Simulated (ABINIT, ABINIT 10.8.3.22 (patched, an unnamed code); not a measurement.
# Converging GW for Ca2Si (Fm-3m) in ABINIT

What does each rung of G0W0 on Ca2Si (Fm-3m) cost, and what does it buy?

Calculated with ABINIT 10.8.3.22 (patched build); LDA and many-body steps on it, plane waves.

### 1. The structure

It takes space group Fm-3m (No. 225, cubic). Conventional cell: a = 7.170 Å, b = 7.170 Å, c = 7.170 Å, α = 90.00°, β = 90.00°, γ = 90.00°. Nearest to Ca lie 4 Si at 3.10 Å. Si has 8 Ca at 3.10 Å nearest. Farther neighbours are not listed.

The cell and positions are those that the Materials Project relaxed with its own functionals (PBE, PBE+U or r2SCAN), kept fixed.

### 2. Empty states on the mesh, 2×2×2 mesh, 177 bands

This step: ABINIT 10.8.3.22 (patched build); DFT, LDA, plane waves, norm-conserving pseudopotentials.

The sums over transitions need many empty states on a uniform mesh; this step solves for them.

Input file run.abi:

```
acell 3*1.0 Angstrom
rprim 
  -0.000000000000 3.585232820000 3.585232820000
  3.585232820000 -0.000000000000 3.585232820000
  3.585232820000 3.585232820000 -0.000000000000
ntypat 2
znucl 20 14
natom 3
typat 1 1 2
xred 
  0.750000000000 0.750000000000 0.750000000000
  0.250000000000 0.250000000000 0.250000000000
  0.000000000000 0.000000000000 0.000000000000
pp_dirpath "pseudos"
pseudos "Ca.upf, Si.upf"
ecut 30
ngkpt 2 2 2
nshiftk 1
shiftk 0 0 0
kptopt 1
chksymbreak 0
iscf -2
irdden 1
istwfk *1
nband 177
nbdbuf 16
tolwfr 1e-09
nstep 60
prtvol 0
indata_prefix "in"
outdata_prefix "out"
tmpdata_prefix "tmp"
```

Run with:

```sh
> abinit run.abi > log
```

Numbers of over 12 decimals in the logs are rounded to 6 here.

What it wrote:

```text
.Version 10.8.3.22 of ABINIT. v10.8.2 released Aug 2026.

 Symmetries : space group Fm -3 m (#225); Bravais cF (face-center cubic)
[... echo of the input left out ...]
== DATASET  1 ==================================================================
-   mpi_nproc: 1, omp_nthreads: -1 (-1 if OMP is not activated)

--- !DatasetInfo
iteration_state: {dtset: 1, }
dimensions: {natom: 3, nkpt: 3, mband: 177, nsppol: 1, nspinor: 1, nspden: 1, mpw: 4910, }
cutoff_energies: {ecut:  30.0, pawecutdg:  -1.0, }
[...]
2.69423    2.71509    2.71509    2.71509    2.72810    2.72810    2.72810    2.75721
   2.75721    2.75721    2.78936    2.78936    2.78936    2.91275    2.91374    2.91685
   2.95397
 prteigrs : prtvol=0 or 1, do not print more k-points.

== END DATASET(S) ==============================================================
================================================================================

 -outvars: echo values of variables after computation  --------
            nband         177
             nkpt           3
          spgroup         225
 [... the other variables as echoed above ...]

 Calculation completed.
```

Run time: 91 s. Hardware: 1 MPI rank of Arm Neoverse V1, shared host; peak memory 0.11 GiB.

Numbers from this step:

- gap: 0.5089 eV
- k of the valence top: 0.5, 0.5, 0
- k of the conduction bottom: 0.5, 0.5, 0
- least direct gap: 0.5089 eV
- k points computed: 3
- lowest point of the top converged band, above the valence top: 69.7695 eV

On this mesh the gap is 0.509 eV.

The density comes from a self-consistent run that is not shown.

### 3. Screening, 2×2×2 mesh, 30 bands, screening to 62.6 eV

The RPA dielectric matrix is built and inverted for each q.

This step: RPA screening on LDA, plane waves, norm-conserving pseudopotentials.

Edit run.abi of step 2 so:

```diff
@@ -21,10 +21,11 @@
 chksymbreak 0
-iscf -2
-irdden 1
 istwfk *1
-nband 177
-nbdbuf 16
-tolwfr 1e-09
-nstep 60
-prtvol 0
+occopt 1
+irdwfk 1
+optdriver 3
+nband 30
+ecuteps 2.3
+inclvkb 2
+awtr 1
+symchi 1
 indata_prefix "in"
```

Run with:

```sh
> abinit run.abi > log
```

What it wrote:

```text
.Version 10.8.3.22 of ABINIT. v10.8.2 released Aug 2026.

 Symmetries : space group Fm -3 m (#225); Bravais cF (face-center cubic)
[... echo of the input left out ...]
== DATASET  1 ==================================================================
-   mpi_nproc: 1, omp_nthreads: -1 (-1 if OMP is not activated)

--- !DatasetInfo
iteration_state: {dtset: 1, }
dimensions: {natom: 3, nkpt: 3, mband: 30, nsppol: 1, nspinor: 1, nspden: 1, mpw: 4910, }
cutoff_energies: {ecut:  30.0, pawecutdg:  -1.0, }
electrons: {nelect:   2.40000000E+01, charge:   0.00000000E+00, occopt:   1.00000000E+00, tsmear:   1.00000000E-02, }

 SCREENING: Calculation of the susceptibility and dielectric matrices

 Based on a program developped by R.W. Godby, V. Olevano, G. Onida, and L. Reining.
 Incorporated in ABINIT by V. Olevano, G.-M. Rignanese, and M. Torrent.
.Using double precision arithmetic ; gwpc =  8

[... cell and pseudopotentials left out ...]
--------------------------------------------------------------------------------

 ==== K-mesh for the wavefunctions ====
 Number of points in the irreducible wedge :     3
[... list of points left out ...]
 Together with 48 symmetry operations and time-reversal symmetry
 yields     8 points in the full Brillouin Zone.

 ==== Q-mesh for the screening function ====
 Number of points in the irreducible wedge :     3
[... list of points left out ...]
 Together with 48 symmetry operations and time-reversal symmetry
 yields     8 points in the full Brillouin Zone.

 setmesh: FFT mesh size selected  =    30x   30x   30
          total number of points  =        27000

 vcoul_init : cutoff-mode = AUXILIARY_FUNCTION
 q-points for optical limit:   1
     1)      0.000010    0.000020    0.000030

- screening: taking advantage of time-reversal symmetry
- Maximum band index for partially occupied states nbvw = 12
- Remaining bands to be divided among processors   nbcw = 18
- Number of bands treated by each node ~18

 Number of electrons calculated from density =   24.0000; Expected =   24.0000
 average of density, n =  0.038586
 r_s =    1.8358
 omega_plasma =   18.9484 [eV]

 calculating chi0 at frequencies [eV] :
  1    0.000000E+00    0.000000E+00
  2    0.000000E+00    1.894837E+01

--------------------------------------------------------------------------------
  q-point number  1        q = ( 0.000000, 0.000000, 0.000000) [r.l.u.]
--------------------------------------------------------------------------------
[... chi0 elements left out ...]
 For q-point:  0.000010 0.000020 0.000030
  dielectric constant =  67.0137
  dielectric constant without local fields =  90.3831

  Average fulfillment of the sum rule on Im[epsilon] for q-point    1 :     33.60  [%]
[... wings left out ...]
  q-point number  2        q = ( 0.500000, 0.000000, 0.000000) [r.l.u.]
--------------------------------------------------------------------------------
[... chi0 elements left out ...]
  Average fulfillment of the sum rule on Im[epsilon] for q-point    2 :     47.58  [%]

 [... 1 further q-points ...]
```

Wall time 4.3 s (1 MPI rank); peak memory 0.15 GiB.

This step gave:

```
ε∞ with local fields, on this mesh, along the program's q direction : 67.01
the same without local fields                                       : 90.38
plasma frequency                                                    : 18.95 eV
plane waves in the screening matrix                                 : 113
```

Local fields lower ε∞ by 26 %. On a Γ-centred mesh this coarse the value itself is usually too large, while a short band sum pulls it down.

### 4. 30 bands, 62.6 eV

The self-energy is evaluated for the states that the input lists, and the levels follow from it, in one-shot runs by the linearised quasiparticle equation.

This step: G0W0 on LDA, plane waves, norm-conserving pseudopotentials.

Edit run.abi of step 3 so:

```diff
@@ -24,8 +24,17 @@
 irdwfk 1
-optdriver 3
+optdriver 4
 nband 30
+gwcalctyp 0
+ecutsigx 30
+symsigma 1
+nkptgw 2
+kptgw 
+  0.5000000000 0.5000000000 0.0000000000
+  0.0000000000 0.0000000000 0.0000000000
+bdgw 
+  11 14
+  10 15
 ecuteps 2.3
-inclvkb 2
-awtr 1
-symchi 1
+irdscr 1
+ppmodel 1
 indata_prefix "in"
```

Run with:

```sh
> abinit run.abi > log
```

What it wrote:

```text
.Version 10.8.3.22 of ABINIT. v10.8.2 released Aug 2026.

 Symmetries : space group Fm -3 m (#225); Bravais cF (face-center cubic)
[... echo of the input left out ...]
== DATASET  1 ==================================================================
-   mpi_nproc: 1, omp_nthreads: -1 (-1 if OMP is not activated)

--- !DatasetInfo
iteration_state: {dtset: 1, }
dimensions: {natom: 3, nkpt: 3, mband: 30, nsppol: 1, nspinor: 1, nspden: 1, mpw: 4910, }
cutoff_energies: {ecut:  30.0, pawecutdg:  -1.0, }
electrons: {nelect:   2.40000000E+01, charge:   0.00000000E+00, occopt:   1.00000000E+00, tsmear:   1.00000000E-02, }

 SIGMA: Calculation of the GW corrections

 Based on a program developped by R.W. Godby, V. Olevano, G. Onida, and L. Reining.
 Incorporated in ABINIT by V. Olevano, G.-M. Rignanese, and M. Torrent.
.Using double precision arithmetic ; gwpc =  8

[... cell and pseudopotentials left out ...]
--------------------------------------------------------------------------------

 ==== K-mesh for the wavefunctions ====
 Number of points in the irreducible wedge :     3
[... list of points left out ...]
 Together with 48 symmetry operations and time-reversal symmetry
 yields     8 points in the full Brillouin Zone.

 ==== Q-mesh for screening function ====
 Number of points in the irreducible wedge :     3
[... list of points left out ...]
 Together with 48 symmetry operations and time-reversal symmetry
 yields     8 points in the full Brillouin Zone.

 vcoul_init : cutoff-mode = AUXILIARY_FUNCTION
 q-points for optical limit:   1
     1)      0.000010    0.000020    0.000030
 setmesh: FFT mesh size selected  =    48x   48x   48
          total number of points  =       110592

 Number of electrons calculated from density =   24.0000; Expected =   24.0000
 average of density, n =  0.038586
 r_s =    1.8358
 omega_plasma =   18.9484 [eV]

 === KS Band Gaps ===
  >>>> For spin  1
   Minimum direct gap =   0.5088 [eV], located at k-point      :   0.5000  0.5000  0.0000
   Fundamental gap    =   0.5088 [eV], Top of valence bands at :   0.5000  0.5000  0.0000
                                       Bottom of conduction at :   0.5000  0.5000  0.0000
 SIGMA fundamental parameters:
 PLASMON POLE MODEL  1
 number of plane-waves for SigmaX                 4909
 number of plane-waves for SigmaC and W            113
 number of plane-waves for wavefunctions          4909
 number of bands                                    30
 number of independent spin polarizations            1
 number of spinorial components                      1
 number of k-points in IBZ                           3
 number of q-points in IBZ                           3
 number of symmetry operations                      48
 number of k-points in BZ                            8
 number of q-points in BZ                            8
 number of frequencies for dSigma/dE                 9
 frequency step for dSigma/dE [eV]                0.25
 number of omega for Sigma on real axis              0
 max omega for Sigma on real axis  [eV]           0.00
 zcut for avoiding poles [eV]                     0.10

 EPSILON^-1 parameters (SCR file):
 dimension of the eps^-1 matrix on file            113
 dimension of the eps^-1 matrix used               113
 number of plane-waves for wavefunctions          4909
 number of bands                                    30
 number of q-points in IBZ                           3
 number of frequencies                               2
 number of real frequencies                          1
 number of imag frequencies                          1

 matrix elements of self-energy operator (all in [eV])

 Perturbative Calculation

--- !SelfEnergy_ee
iteration_state: {dtset: 1, }
kpoint     : [   0.500,    0.500,    0.000, ]
spin       : 1
KS_gap     :    0.509
QP_gap     :    1.005
Delta_QP_KS:    0.496
data: !SigmaeeData |
     Band     E0 <VxcDFT>   SigX SigC(E0)      Z dSigC/dE  Sig(E)    E-E0       E
       11   3.544  -9.945 -11.419   2.243   0.763  -0.310  -9.358   0.587   4.131
       12   3.544  -9.945 -11.419   2.243   0.763  -0.310  -9.358   0.587   4.131
       13   4.053  -8.148  -3.922  -2.845   0.784  -0.276  -7.065   1.083   5.136
       14   5.109 -10.552  -5.178  -3.213   0.774  -0.291  -8.879   1.673   6.782

--- !SelfEnergy_ee
iteration_state: {dtset: 1, }
kpoint     : [   0.000,    0.000,    0.000, ]
spin       : 1
KS_gap     :    2.037
QP_gap     :    2.247
Delta_QP_KS:    0.211
data: !SigmaeeData |
     Band     E0 <VxcDFT>   SigX SigC(E0)      Z dSigC/dE  Sig(E)    E-E0       E
       10   3.150 -10.302 -11.207   1.946   0.760  -0.317  -9.511   0.790   3.941
       11   3.150 -10.302 -11.207   1.946   0.760  -0.317  -9.511   0.790   3.941
       12   3.150 -10.302 -11.207   1.946   0.760  -0.317  -9.511   0.790   3.941
       13   5.187  -8.012  -3.754  -2.979   0.782  -0.278  -7.011   1.001   6.188
       14   5.307 -11.657  -5.687  -3.445   0.769  -0.300  -9.715   1.942   7.249
       15   5.307 -11.657  -5.687  -3.445   0.769  -0.300  -9.715   1.942   7.249

== END DATASET(S) ==============================================================
================================================================================

 -outvars: echo values of variables after computation  --------
           etotal      0.0000000000E+00
            nband          30
             nkpt           3
          spgroup         225
 [... the other variables as echoed above ...]

 Calculation completed.
```

Wall time 3.8 s (1 MPI rank); peak memory 0.2 GiB.

This step gave:

```
G0W0 gap on the points computed              : 1.005 eV
starting gap on the mesh                     : 0.5089 eV
k of the valence top                         : 0.5, 0.5, 0
k of the conduction bottom                   : 0.5, 0.5, 0
Z at the valence top                         : 0.763
Z at the conduction bottom                   : 0.784
least direct G0W0 gap on the computed points : 1.005 eV
```

The gap on the mesh goes from 0.51 eV to 1.00 eV, a correction of +0.50 eV.

### 5. Screening, 2×2×2 mesh, 73 bands, screening to 114.3 eV

This step: RPA screening on LDA, plane waves, norm-conserving pseudopotentials.

Edit run.abi of step 4 so:

```diff
@@ -24,17 +24,8 @@
 irdwfk 1
-optdriver 4
-nband 30
-gwcalctyp 0
-ecutsigx 30
-symsigma 1
-nkptgw 2
-kptgw 
-  0.5000000000 0.5000000000 0.0000000000
-  0.0000000000 0.0000000000 0.0000000000
-bdgw 
-  11 14
-  10 15
-ecuteps 2.3
-irdscr 1
-ppmodel 1
+optdriver 3
+nband 73
+ecuteps 4.2
+inclvkb 2
+awtr 1
+symchi 1
 indata_prefix "in"
```

Run with:

```sh
> abinit run.abi > log
```

What it wrote:

```text
.Version 10.8.3.22 of ABINIT. v10.8.2 released Aug 2026.

 Symmetries : space group Fm -3 m (#225); Bravais cF (face-center cubic)
[... echo of the input left out ...]
== DATASET  1 ==================================================================
-   mpi_nproc: 1, omp_nthreads: -1 (-1 if OMP is not activated)

--- !DatasetInfo
iteration_state: {dtset: 1, }
dimensions: {natom: 3, nkpt: 3, mband: 73, nsppol: 1, nspinor: 1, nspden: 1, mpw: 4910, }
cutoff_energies: {ecut:  30.0, pawecutdg:  -1.0, }
electrons: {nelect:   2.40000000E+01, charge:   0.00000000E+00, occopt:   1.00000000E+00, tsmear:   1.00000000E-02, }

 SCREENING: Calculation of the susceptibility and dielectric matrices

 Based on a program developped by R.W. Godby, V. Olevano, G. Onida, and L. Reining.
 Incorporated in ABINIT by V. Olevano, G.-M. Rignanese, and M. Torrent.
.Using double precision arithmetic ; gwpc =  8

[... cell and pseudopotentials left out ...]
--------------------------------------------------------------------------------

 ==== K-mesh for the wavefunctions ====
 Number of points in the irreducible wedge :     3
[... list of points left out ...]
 Together with 48 symmetry operations and time-reversal symmetry
 yields     8 points in the full Brillouin Zone.

 ==== Q-mesh for the screening function ====
 Number of points in the irreducible wedge :     3
[... list of points left out ...]
 Together with 48 symmetry operations and time-reversal symmetry
 yields     8 points in the full Brillouin Zone.

 setmesh: FFT mesh size selected  =    32x   32x   32
          total number of points  =        32768

 vcoul_init : cutoff-mode = AUXILIARY_FUNCTION
 q-points for optical limit:   1
     1)      0.000010    0.000020    0.000030

- screening: taking advantage of time-reversal symmetry
- Maximum band index for partially occupied states nbvw = 12
- Remaining bands to be divided among processors   nbcw = 61
- Number of bands treated by each node ~61

 Number of electrons calculated from density =   24.0000; Expected =   24.0000
 average of density, n =  0.038586
 r_s =    1.8358
 omega_plasma =   18.9484 [eV]

 calculating chi0 at frequencies [eV] :
  1    0.000000E+00    0.000000E+00
  2    0.000000E+00    1.894837E+01

--------------------------------------------------------------------------------
  q-point number  1        q = ( 0.000000, 0.000000, 0.000000) [r.l.u.]
--------------------------------------------------------------------------------
[... chi0 elements left out ...]
 For q-point:  0.000010 0.000020 0.000030
  dielectric constant =  68.2898
  dielectric constant without local fields =  90.4104

  Average fulfillment of the sum rule on Im[epsilon] for q-point    1 :     58.82  [%]
[... wings left out ...]
  q-point number  2        q = ( 0.500000, 0.000000, 0.000000) [r.l.u.]
--------------------------------------------------------------------------------
[... chi0 elements left out ...]
  Average fulfillment of the sum rule on Im[epsilon] for q-point    2 :     65.09  [%]

 [... 1 further q-points ...]
```

Run time: 11 s. Hardware: 1 MPI rank; peak memory 0.21 GiB.

This step gave:

```yaml
eps_infinity_with_local_fields_on_this_mesh_along_the_program_s_q_direction: 68.29
the_same_without_local_fields: 90.41
plasma_frequency: 18.95 eV
plane_waves_in_the_screening_matrix: 259
```

(Part 1 of 2 ends here.)

[Paths, hosts, dates, memory and timing lines, banners, echoed tables and standing remarks are left out of the program output.]

[Logs are printed without paths, hosts, clocks, repeated set-up lines and the standing remarks that a program may print on its own settings, such as how far it seeks lower states.]

[Runs of the session that timed out or met a known fault of the program may be left out.]

[Hosts, paths, dates, database ids (printed as entryN), source tags and the programs' standing remarks are cut or masked in the printed files.]

[G0W0 gaps are taken among the corrected bands and points alone; a level outside them can change the order at an edge.]

[Where the unnamed code stands beside ABINIT at settings called matched, ABINIT's density can come from a denser mesh and the files from another edition; pairs whose starting gaps differed by over 0.03 eV were left out, so agreement reads better than it is.]
